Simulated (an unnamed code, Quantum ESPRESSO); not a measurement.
# PrNd (P-6m2): faulty phonon inputs

What do faulty inputs do to a phonon run on PrNd (P-6m2)?

Method: DFT PBEsol, scalar-relativistic, plane waves, PseudoDojo norm-conserving, 4f in core pseudopotentials, in Quantum ESPRESSO 7.5.

## Step 1: Starting point

It takes space group P-6m2 (No. 187, hexagonal). The conventional cell has a = 3.613 Å, b = 3.613 Å, c = 5.915 Å, α = 90.00°, β = 90.00°, γ = 120.00°. Nearest to Pr lie 6 Pr at 3.61 Å and 6 Nd at 3.62 Å. Nd has 6 Nd at 3.61 Å and 6 Pr at 3.62 Å nearest. Farther neighbours are not listed.

## Step 2: Self-consistent run for the response

The response is built on this ground state, so it is converged far tighter than an energy would need. Occupations are smeared.

Input file scf.in:

```
&CONTROL
  calculation = 'scf'
  prefix      = 'x'
  outdir      = './tmp'
  pseudo_dir  = './pseudo'
  tprnfor     = .true.
  tstress     = .true.
/
&SYSTEM
  ibrav       = 0
  nat         = 2
  ntyp        = 2
  ecutwfc     = 44.0
  input_dft   = 'pbesol'
  occupations = 'smearing'
  smearing    = 'mv'
  degauss     = 0.02
/
&ELECTRONS
  conv_thr         = 1.0d-12
  mixing_beta      = 0.7
  electron_maxstep = 100
/
ATOMIC_SPECIES
 Pr    140.9077  Pr.upf
 Nd    144.2420  Nd.upf
CELL_PARAMETERS angstrom
     3.613127431    0.000000000    0.000000000
    -1.806563718    3.129060141    0.000000000
     0.000000000    0.000000000    5.915073349
ATOMIC_POSITIONS crystal
 Pr     0.000000000   0.000000000   0.000000000
 Nd     0.333333333   0.666666667   0.500000000
K_POINTS automatic
 9 9 6 0 0 0
```

Started as:

```console
$ OMP_NUM_THREADS=1 mpirun -n 4 pw.x -nk 4 -in scf.in > scf.out
```

The log of the run:

```text
[banners, grids, parts of the stress and lines that vanish by symmetry left out]
Program PWSCF v.7.5
     IMPORTANT: XC functional enforced from input :
     Exchange-correlation= PBESOL
                           (   1   4  10   8   0   0   0)
[...]
kinetic-energy cutoff     =      44.0000  Ry
     charge density cutoff     =     176.0000  Ry
     scf convergence threshold =      1.0E-12
[...]
Exchange-correlation= PBESOL
                           (   1   4  10   8   0   0   0)
[...]
12 Sym. Ops. (no inversion) found
[...]
number of k points=    48  Marzari-Vanderbilt smearing, width (Ry)=  0.0200
[...]
End of self-consistent calculation
[...]
the Fermi energy is    11.4193 ev
!    total energy              =    -149.83889358 Ry
[...]
convergence has been achieved in  10 iterations
[...]
atom    1 type  1   force =     0.00000000    0.00000000    0.00000000
     atom    2 type  2   force =    -0.00000000   -0.00000000    0.00000000
     Total force =     0.000000     Total SCF correction =     0.000000
[...]
total   stress  (Ry/bohr**3)                   (kbar)     P=       -0.26
[...]
XML data file, charge density, pseudopotentials, collected wavefunctions

   JOB DONE.
```

It took 6.5 s on 4 MPI ranks of Arm Neoverse V2, shared host.

Numbers from this step:

* volume per atom: 33.44 Å³
* pressure: -0.02567 GPa
* gap on the k-mesh: 0 eV

The cell stands at -0.026 GPa, close enough for phonons.

## Step 3: Zone-centre response

At q = 0 one unit cell holds all displacements; symmetry groups them into irreducible representations that are solved one by one. With smeared occupations no response to a homogeneous field can be asked.

Input file ph.in:

```
phonons
&INPUTPH
  prefix       = 'x'
  outdir       = './tmp'
  fildyn       = 'g.dyn'
  tr2_ph       = 1.0d-18
  alpha_mix(1) = 0.4
  nmix_ph      = 8
/
0.000000000 0.000000000 0.000000000
```

Started as:

```console
$ OMP_NUM_THREADS=1 mpirun -n 4 ph.x -nk 4 -in ph.in > ph.out
```

The log of the run:

```text
[banners, grids, parts of the stress and lines that vanish by symmetry left out]
[banner, memory and clock lines left out]
Program PHONON v.7.5

     ./tmp/x.save/

     IMPORTANT: XC functional enforced from input :
     Exchange-correlation= PBESOL
                           (   1   4  10   8   0   0   0)
     Any further DFT definition will be discarded
     Please, verify this is what you really want

     G-vector sticks info

     Reading collected, re-writing distributed wavefunctions in ./tmp/

     Number and degeneracy of irreps per q-point
       N         xq(1)         xq(2)         xq(3)   N irreps
       1   0.000000000   0.000000000   0.000000000       4
        2   2   1   1

     Calculation of q =    0.0000000   0.0000000   0.0000000

     phonons

     bravais-lattice index     =            0
     lattice parameter (alat)  =       6.8278  a.u.
     unit-cell volume          =     451.2881 (a.u.)^3
     number of atoms/cell      =            2
     number of atomic types    =            2
     kinetic-energy cut-off    =      44.0000  Ry
     charge density cut-off    =     176.0000  Ry
     convergence threshold     =      1.0E-18
     beta                      =       0.4000
     number of iterations used =            8
     Exchange-correlation= PBESOL
                           (   1   4  10   8   0   0   0)

     celldm(1)=    6.82782  celldm(2)=    0.00000  celldm(3)=    0.00000
     celldm(4)=    0.00000  celldm(5)=    0.00000  celldm(6)=    0.00000

     crystal axes: (cart. coord. in units of alat)
               a(1) = (  1.0000  0.0000  0.0000 )
               a(2) = ( -0.5000  0.8660  0.0000 )
               a(3) = (  0.0000  0.0000  1.6371 )

     reciprocal axes: (cart. coord. in units 2 pi/alat)
               b(1) = (  1.0000  0.5774 -0.0000 )
               b(2) = (  0.0000  1.1547  0.0000 )
               b(3) = (  0.0000 -0.0000  0.6108 )

     Atoms inside the unit cell:

     Cartesian axes

     site n.  atom      mass           positions (alat units)
        1  Pr    140.9077   tau(    1) = (    0.00000    0.00000    0.00000  )
        2  Nd    144.2420   tau(    2) = (   -0.00000    0.57735    0.81855  )

     Computing dynamical matrix for
                    q = (   0.0000000   0.0000000   0.0000000 )

     13 Sym.Ops. (with q -> -q+G )

     G cutoff =  207.8343  (  17825 G-vectors)     FFT grid: ( 30, 30, 48)

     number of k points=    48  Marzari-Vanderbilt smearing, width (Ry)=  0.0200
                       cart. coord. in units 2pi/alat
        k(    1) = (   0.0000000   0.0000000   0.0000000), wk =   0.0041152
        k(    2) = (   0.0000000   0.0000000   0.1018057), wk =   0.0082305
        k(    3) = (   0.0000000   0.0000000   0.2036113), wk =   0.0082305
        [... further k-points left out ...]

     PseudoPot. # 1 for Pr read from file:
     ./pseudo/Pr.upf
     Pseudo is Norm-conserving + core correction, Zval = 11.0
     Using radial grid of 1772 points,  7 beta functions with:
                l(1) =   0
                l(2) =   0
                l(3) =   1
                l(4) =   1
                l(5) =   2
                l(6) =   2
                l(7) =   3

     PseudoPot. # 2 for Nd read from file:
     ./pseudo/Nd.upf
     Pseudo is Norm-conserving + core correction, Zval = 11.0
     Using radial grid of 1764 points,  7 beta functions with:
                l(1) =   0
                l(2) =   0
                l(3) =   1
                l(4) =   1
                l(5) =   2
                l(6) =   2
                l(7) =   3

     Mode symmetry, D_3h (-62m) point group:

     Atomic displacements:
     There are    4 irreducible representations

     Representation     1      2 modes -  To be done

     Representation     2      2 modes -  To be done

     Representation     3      1 modes -  To be done

     Representation     4      1 modes -  To be done

     Alpha used in Ewald sum =   1.7000

     Representation #   1 modes #   1   2

     Self-consistent Calculation
      thresh= 1.000E-02 alpha_mix =  0.400 |ddv_scf|^2 =  7.351E-07
      thresh= 8.574E-05 alpha_mix =  0.400 |ddv_scf|^2 =  6.990E-08
      thresh= 2.644E-05 alpha_mix =  0.400 |ddv_scf|^2 =  2.055E-09
      thresh= 4.534E-06 alpha_mix =  0.400 |ddv_scf|^2 =  8.552E-12
      thresh= 2.924E-07 alpha_mix =  0.400 |ddv_scf|^2 =  1.289E-12
      thresh= 1.135E-07 alpha_mix =  0.400 |ddv_scf|^2 =  1.197E-13
      thresh= 3.460E-08 alpha_mix =  0.400 |ddv_scf|^2 =  2.353E-15
      thresh= 4.851E-09 alpha_mix =  0.400 |ddv_scf|^2 =  1.332E-16
      thresh= 1.154E-09 alpha_mix =  0.400 |ddv_scf|^2 =  2.544E-18
      thresh= 1.595E-10 alpha_mix =  0.400 |ddv_scf|^2 =  3.967E-19

     End of self-consistent calculation

     Convergence has been achieved

     Representation #   2 modes #   3   4

     Self-consistent Calculation
      thresh= 1.000E-02 alpha_mix =  0.400 |ddv_scf|^2 =  6.814E-07
      thresh= 8.255E-05 alpha_mix =  0.400 |ddv_scf|^2 =  6.447E-08
      thresh= 2.539E-05 alpha_mix =  0.400 |ddv_scf|^2 =  2.022E-09
      thresh= 4.496E-06 alpha_mix =  0.400 |ddv_scf|^2 =  7.177E-12
[...]
End of self-consistent calculation

     Convergence has been achieved

     Representation #   3 mode #   5

     Self-consistent Calculation
[...]
End of self-consistent calculation

     Convergence has been achieved

     Representation #   4 mode #   6

     Self-consistent Calculation
[...]
thresh= 6.466E-06 alpha_mix =  0.400 |ddv_scf|^2 =  4.301E-10
      thresh= 2.074E-06 alpha_mix =  0.400 |ddv_scf|^2 =  5.382E-12
      thresh= 2.320E-07 alpha_mix =  0.400 |ddv_scf|^2 =  2.400E-13
      thresh= 4.899E-08 alpha_mix =  0.400 |ddv_scf|^2 =  9.129E-15
      thresh= 9.555E-09 alpha_mix =  0.400 |ddv_scf|^2 =  8.209E-16
      thresh= 2.865E-09 alpha_mix =  0.400 |ddv_scf|^2 =  8.604E-18
      thresh= 2.933E-10 alpha_mix =  0.400 |ddv_scf|^2 =  2.764E-19

     End of self-consistent calculation

     Convergence has been achieved

     Number of q in the star =    1
     List of q in the star:
          1   0.000000000   0.000000000   0.000000000

     Diagonalizing the dynamical matrix

     q = (    0.000000000   0.000000000   0.000000000 )

 **************************************************************************
     freq (    1) =      -0.132571 [THz] =      -4.422080 [cm-1]
     freq (    2) =      -0.132571 [THz] =      -4.422080 [cm-1]
     freq (    3) =      -0.132167 [THz] =      -4.408622 [cm-1]
     freq (    4) =       1.239102 [THz] =      41.331985 [cm-1]
     freq (    5) =       1.239102 [THz] =      41.331985 [cm-1]
     freq (    6) =       2.718659 [THz] =      90.684719 [cm-1]
 **************************************************************************

     Mode symmetry, D_3h (-62m) point group:

     freq (   1-   2) =         -4.4  [cm-1]   --> E'              I+R
     freq (   3-   3) =         -4.4  [cm-1]   --> A''2            I
     freq (   4-   5) =         41.3  [cm-1]   --> E'              I+R
     freq (   6-   6) =         90.7  [cm-1]   --> A''2            I
```

Run time: 78 s. Hardware: 4 MPI ranks; 5.2 min of CPU time.

This step gave:

```yaml
largest_acoustic_frequency_at_the_zone_centre_before_the_sum_rule: -4.42 cm⁻¹
highest_optical_zone_centre_mode_no_lo_to_term: 90.68 cm⁻¹
lowest_optical_zone_centre_mode: 41.33 cm⁻¹
```

The acoustic modes at Γ come out as far as 4.4 cm⁻¹ from zero, where they should vanish, a small numerical error.

## Step 4: Self-consistent run for the response: a smearing far too narrow for the mesh

Edit scf.in of step 2 so:

```diff
@@ -16,8 +16,8 @@
   smearing    = 'mv'
-  degauss     = 0.02
+  degauss     = 5.0d-04
 /
 &ELECTRONS
-  conv_thr         = 1.0d-12
+  conv_thr         = 1.0d-10
   mixing_beta      = 0.7
-  electron_maxstep = 100
+  electron_maxstep = 60
 /
```

Started as:

```console
$ OMP_NUM_THREADS=1 mpirun -n 4 pw.x -nk 4 -in scf.in > scf.out
```

The log of the run:

```text
[banners, grids, parts of the stress and lines that vanish by symmetry left out]
[banner, memory and clock lines left out]
Program PWSCF v.7.5

[...]
Exchange-correlation= PBESOL
                           (   1   4  10   8   0   0   0)
[...]
kinetic-energy cutoff     =      44.0000  Ry
     charge density cutoff     =     176.0000  Ry
     scf convergence threshold =      1.0E-10
[...]
Exchange-correlation= PBESOL
                           (   1   4  10   8   0   0   0)
[...]
12 Sym. Ops. (no inversion) found
[...]
number of k points=    48  Marzari-Vanderbilt smearing, width (Ry)=  0.0005
[...]
End of self-consistent calculation
[...]
the Fermi energy is    11.4641 ev
!    total energy              =    -149.83812547 Ry
[...]
convergence has been achieved in  10 iterations
[...]
atom    1 type  1   force =    -0.00000000   -0.00000000    0.00000000
     atom    2 type  2   force =     0.00000000    0.00000000    0.00000000
     Total force =     0.000000     Total SCF correction =     0.000000
[...]
total   stress  (Ry/bohr**3)                   (kbar)     P=       -1.29
[...]
XML data file, charge density, pseudopotentials, collected wavefunctions
```

Wall time 6.6 s (4 MPI ranks).

The program raised no error, yet the settings are not those of a careful run.

The fault: a smearing far too narrow for the mesh; the pressure is -0.129 GPa against -0.02567 GPa in the sound run.

With so few points the Fermi surface is sampled by chance; width and mesh have to be chosen together.

[end of part 1 of 2]

[Host names and launcher messages were left out of these logs when they were recorded.]

[Logs are printed without paths, hosts, clocks, repeated set-up lines and the standing remarks that a program may print on its own settings, such as how far it seeks lower states.]

[Hosts, paths, dates, database ids (printed as entryN), source tags and the programs' standing remarks are cut or masked in the printed files.]
